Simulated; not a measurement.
# Bands by layer and vacuum level of the (110) face of zinc-blende SiC (16-atom slab), part 4 of 4

Wanted: the bands by layer, the work function or ionisation potential, and valence spectra of the (110) face of zinc-blende SiC (16-atom slab).

DFT, PBE, plane-wave PAW, scalar-relativistic; PAW set soft_1.

So far. Step 2 (The crystal that the slab is cut from): At this lattice the functional leaves a pressure of 3.3 GPa, which widens the bands against the functional's own equilibrium. Step 4 (Bands by layer): The largest force component on a free atom is 0.025 eV/Å, so the atoms are at rest for these settings too.

### Step 9. Z+1 stand-in on atom 9

System of this step: Si16C15N. The cell holds 32 atoms: 15 C, 16 Si and 1 N. Its edges and angles: a = 4.358 Å, b = 6.163 Å, c = 23.785 Å, α = 90.0°, β = 90.0°, γ = 90.0°. It derives from SiC. Regions: L1, 4 atoms (2 Si and 2 C); L2, 4 atoms (2 Si and 2 C); L3, 4 atoms (2 Si, 1 N and 1 C); mid, 8 atoms (4 C and 4 Si); rest, 12 atoms (6 C and 6 Si). Vacuum lies along c.

The same swap on atom 9.

The input, input.yaml:

```yaml
crystal:
  lattice:
    - [4.358, 0.0, 0.0]
    - [0.0, 6.1631427048, 0.0]
    - [0.0, 0.0, 23.7854997334]
  atoms:
    - { symbol: C, position: [0.7537770226, 0.25, 0.7279481057] }
    - { symbol: C, position: [0.7537770226, 0.75, 0.7279481057] }
    - { symbol: Si, position: [0.9505106106, 0.0, 0.7175617556] }
    - { symbol: Si, position: [0.9505106106, 0.5, 0.7175617556] }
    - { symbol: C, position: [0.2552026424, 0.0, 0.6633283771] }
    - { symbol: C, position: [0.2552026424, 0.5, 0.6633283771] }
    - { symbol: Si, position: [0.5005530604, 0.25, 0.6650019266] }
    - { symbol: Si, position: [0.5005530604, 0.75, 0.6650019266] }
    - { symbol: "N", position: [0.746837554, 0.25, 0.597696611] }
    - { symbol: C, position: [0.746837554, 0.75, 0.597696611] }
    - { symbol: Si, position: [0.9977285588, 0.0, 0.5971058951] }
    - { symbol: Si, position: [0.9977285588, 0.5, 0.5971058951] }
    - { symbol: C, position: [0.25, 0.0, 0.53238918] }
    - { symbol: C, position: [0.25, 0.5, 0.53238918] }
    - { symbol: Si, position: [0.5, 0.25, 0.53238918] }
    - { symbol: Si, position: [0.5, 0.75, 0.53238918] }
    - { symbol: Si, position: [1.0, 0.0, 0.46761082] }
    - { symbol: Si, position: [1.0, 0.5, 0.46761082] }
    - { symbol: C, position: [0.75, 0.25, 0.46761082] }
    - { symbol: C, position: [0.75, 0.75, 0.46761082] }
    - { symbol: C, position: [0.246837554, 0.0, 0.402303389] }
    - { symbol: C, position: [0.246837554, 0.5, 0.402303389] }
    - { symbol: Si, position: [0.4977285588, 0.25, 0.4028941049] }
    - { symbol: Si, position: [0.4977285588, 0.75, 0.4028941049] }
    - { symbol: C, position: [0.7552026424, 0.25, 0.3366716229] }
    - { symbol: C, position: [0.7552026424, 0.75, 0.3366716229] }
    - { symbol: Si, position: [1.0005530604, 0.0, 0.3349980734] }
    - { symbol: Si, position: [1.0005530604, 0.5, 0.3349980734] }
    - { symbol: C, position: [0.2537770226, 0.0, 0.2720518943] }
    - { symbol: C, position: [0.2537770226, 0.5, 0.2720518943] }
    - { symbol: Si, position: [0.4505106106, 0.25, 0.2824382444] }
    - { symbol: Si, position: [0.4505106106, 0.75, 0.2824382444] }
kpoints:
  mp_grid: { grid: [10, 6, 1] }
scf:
  occupations: { method: fermi_dirac, width: 0.05 }
  n_extra_bands: 15
hamiltonian:
  xc: pbe
  pseudopotentials: { kind: paw, paw: { folder: soft_1 } }
output:
  forces: true
  write_potential: true
  volumetric_format: []
efield:
  axis: 3
  dipole_correction: true
```

Started as:

```bash
dft run input.yaml --threads 4 --pin off --max-ram 14336MiB --backend cpu --events-out ev --progress --plain --runs-dir out
```

Numbers of over 12 decimals in the logs are rounded to 6 here.

Log:

```text
[...]
Crystal: 32 atoms, lattice volume = 638.854 Å³
Basis set: ecut = 420 eV, 12517 PW (Γ), exchange–correlation on 60×90×320 points (8 copies of the dense FFT grid, shifted against one another)
Bands: 80, of which v1, the nominal top of the filled ones, is band 65 counted from 1 (64 counted from 0)
Symmetry: 2 space group operations
[...]
k-point 0: bands = [... 61 lower, 1.9664, 2.3428, 2.4810, 2.6266, 2.9773, 3.3160, 3.7103, 3.9834, ... 11 higher]
  k-point 1: bands = [... 61 lower, 1.7478, 2.2571, 2.3023, 3.0167, 3.3852, 3.7476, 3.9073, 4.3367, ... 11 higher]
  k-point 2: bands = [... 61 lower, 1.6145, 2.0597, 2.1844, 3.7803, 4.1407, 4.3927, 4.5816, 4.9462, ... 11 higher]
  k-point 23: bands = [... 61 lower, 2.1208, 2.6135, 2.6193, 4.4715, 4.5188, 4.9954, 5.0215, 6.4008, ... 11 higher]
[key lines of the parts left out:]
SCF converged after 12 iterations
Free energy (F): -14318.560125 eV
Fermi energy:    3.630668 eV
Dipole field:    D = 0.016711 V/Å  (p = 0.059000 e·Å, saw-weighted, corrected)
Work function:   Φ+ = 4.3823 eV   Φ− = 4.7798 eV
```

Wall time 1.8 min (4 threads of Intel Xeon at 2.50GHz (Skylake/Cascade Lake), shared host); peak memory 1.8 GiB.

Numbers from this step:

| Item | Value |
| --- | --- |
| free energy | -14318.5601 eV |
| energy at zero smearing | -14318.5521 eV |
| smearing term TS | 0.01609 eV |
| Fermi energy | 3.631 eV |

### Step 10. Z+1 stand-in on atom 11

System of this step: Si15PC16. The cell holds 32 atoms: 16 C, 15 Si and 1 P. Cell: a = 4.358 Å, b = 6.163 Å, c = 23.785 Å, α = 90.0°, β = 90.0°, γ = 90.0°. It derives from SiC. Regions: L1, 4 atoms (2 Si and 2 C); L2, 4 atoms (2 Si and 2 C); L3, 4 atoms (1 P, 1 Si and 2 C); mid, 8 atoms (4 C and 4 Si); rest, 12 atoms (6 C and 6 Si). Vacuum lies along c.

The same swap on atom 11.

input.yaml, as its differences from that of step 9:

```diff
@@ -14,5 +14,5 @@
     - { symbol: Si, position: [0.5005530604, 0.75, 0.6650019266] }
-    - { symbol: "N", position: [0.746837554, 0.25, 0.597696611] }
+    - { symbol: C, position: [0.746837554, 0.25, 0.597696611] }
     - { symbol: C, position: [0.746837554, 0.75, 0.597696611] }
-    - { symbol: Si, position: [0.9977285588, 0.0, 0.5971058951] }
+    - { symbol: P, position: [0.9977285588, 0.0, 0.5971058951] }
     - { symbol: Si, position: [0.9977285588, 0.5, 0.5971058951] }
```

Log:

```text
[...]
Crystal: 32 atoms, lattice volume = 638.854 Å³
Basis set: ecut = 420 eV, 12517 PW (Γ), exchange–correlation on 60×90×320 points (8 copies of the dense FFT grid, shifted against one another)
Bands: 80, of which v1, the nominal top of the filled ones, is band 65 counted from 1 (64 counted from 0)
Symmetry: 2 space group operations
[...]
k-point 0: bands = [... 61 lower, 2.0443, 2.3274, 2.4576, 2.6080, 3.0090, 3.3245, 3.7826, 3.9515, ... 11 higher]
  k-point 1: bands = [... 61 lower, 1.7798, 2.2364, 2.2863, 2.9866, 3.4426, 3.8114, 3.8567, 4.3515, ... 11 higher]
  k-point 2: bands = [... 61 lower, 1.6127, 2.0372, 2.1643, 3.7181, 4.1644, 4.3511, 4.5415, 4.9220, ... 11 higher]
  k-point 23: bands = [... 61 lower, 2.1190, 2.5898, 2.6069, 4.3898, 4.5864, 4.9981, 5.0026, 5.9212, ... 11 higher]
[key lines of the parts left out:]
SCF converged after 12 iterations
Free energy (F): -14303.186267 eV
Fermi energy:    3.603303 eV
Dipole field:    D = 0.012029 V/Å  (p = 0.042469 e·Å, saw-weighted, corrected)
Work function:   Φ+ = 4.5015 eV   Φ− = 4.7876 eV
```

Elapsed: 1.8 min, on 4 threads; peak memory 1.8 GiB; 6.9 min of CPU time.

This step gave:

| Item | Value |
| --- | --- |
| free energy | -14303.1863 eV |
| energy at zero smearing | -14303.1771 eV |
| smearing term TS | 0.01825 eV |
| Fermi energy | 3.603 eV |

### Step 11. Shifts from the Z+1 runs

An atom with a screened core hole acts like the next element, so the difference of two such total energies is the shift between the two sites; positive is more bound. Shifts count from the last listed atom of each element.

| atom | region | replaced by | shell meant | free energy (eV) | shift (eV) |
| --- | --- | --- | --- | --- | --- |
| C1 | layer 1 | N | 1s | -14319.438 | -0.88 |
| C5 | layer 2 | N | 1s | -14318.635 | -0.07 |
| C9 | layer 3 | N | 1s | -14318.560 | +0.00 |
| Si3 | layer 1 | P | 2p | -14304.180 | -0.99 |
| Si7 | layer 2 | P | 2p | -14303.364 | -0.18 |
| Si11 | layer 3 | P | 2p | -14303.186 | +0.00 |

The stand-in's nearest image is 4.4 Å away. The method gives no absolute levels and the same shift for every shell of an atom.

### Step 12. Results

```
ionisation potential                                            : 5.54 eV
electron affinity (Kohn–Sham)                                   : 5.15 eV
states held at the top                                          : -0.28 eV at Y (45 % on each face); 1.72 eV at S (45 % on each face)
C core shifts among the listed atoms, from the last listed one  : -0.88 to +0.00 eV
Si core shifts among the listed atoms, from the last listed one : -0.99 to +0.00 eV
```

The valence top of the (110) face of zinc-blende SiC (16-atom slab) lies 5.54 eV below the vacuum and the lowest empty level 5.15 eV. The gap on the path is indirect, from S to Y. 2 levels of weight over 0.3 between −3.0 and 1.8 eV at the labelled points keep to the outer layers (over 36 % in the top region, under 6 % in the middle), as surface states do; of these the nearest to the zero is at -0.28 eV (Y). Core shifts by the Z+1 route: C -0.88 to +0.00 eV; Si -0.99 to +0.00 eV. Among the sites run, the most bound C 1s level is that of C9 (layer 3), bonded to 4 Si; the least bound, 0.88 eV shallower, that of C1 (layer 1), bonded to 3 Si. Electronegativity alone would give the other order, so something outweighs it here, such as the screening of the hole. Among the sites run, the most bound Si 2p level is that of Si11 (layer 3), bonded to 4 C; the least bound, 0.99 eV shallower, that of Si3 (layer 1), bonded to 3 C. That is the order that electronegative neighbours give as a rule, though screening of the hole enters too. With the next element in place the extra electron enters the lowest empty band of the cell, and its attraction to the stand-in enters the order. At 21.2 eV the valence spectrum has its highest listed peaks within 10.8 eV at 0.3 eV (C 2p), 2.1 eV (C 2p), 2.8 eV (C 2p), 3.8 eV (C 2p) and 7.5 eV (C 2p). At 1486.7 eV the valence spectrum has its highest listed peaks within 13 eV at 3.0 eV (mixed, Si 3p leading), 3.8 eV (mixed, Si 3s leading), 5.5 eV (Si 3s), 7.5 eV (Si 3s) and 11.9 eV (C 2s). The shell named is the one with most of the intensity, cross sections included, not always the one with most states there. The slab's own atoms span 10.8 Å, so bulk bands appear as a few quantum-well levels, and states of the two faces can mix. The affinity uses the Kohn–Sham gap, which is too small, so the true affinity is lower and the true ionisation potential usually higher.

[Logs are printed without paths, hosts, clocks, repeated set-up lines and the standing remarks that a program may print on its own settings, such as how far it seeks lower states.]

[Hosts, paths, dates, database ids (printed as entryN), source tags and the programs' standing remarks are cut or masked in the printed files.]

[Maps of the electrostatic potential energy from the program leave out the sawtooth potential of an applied field or a dipole correction, so their vacuum need not be flat; work functions include it.]
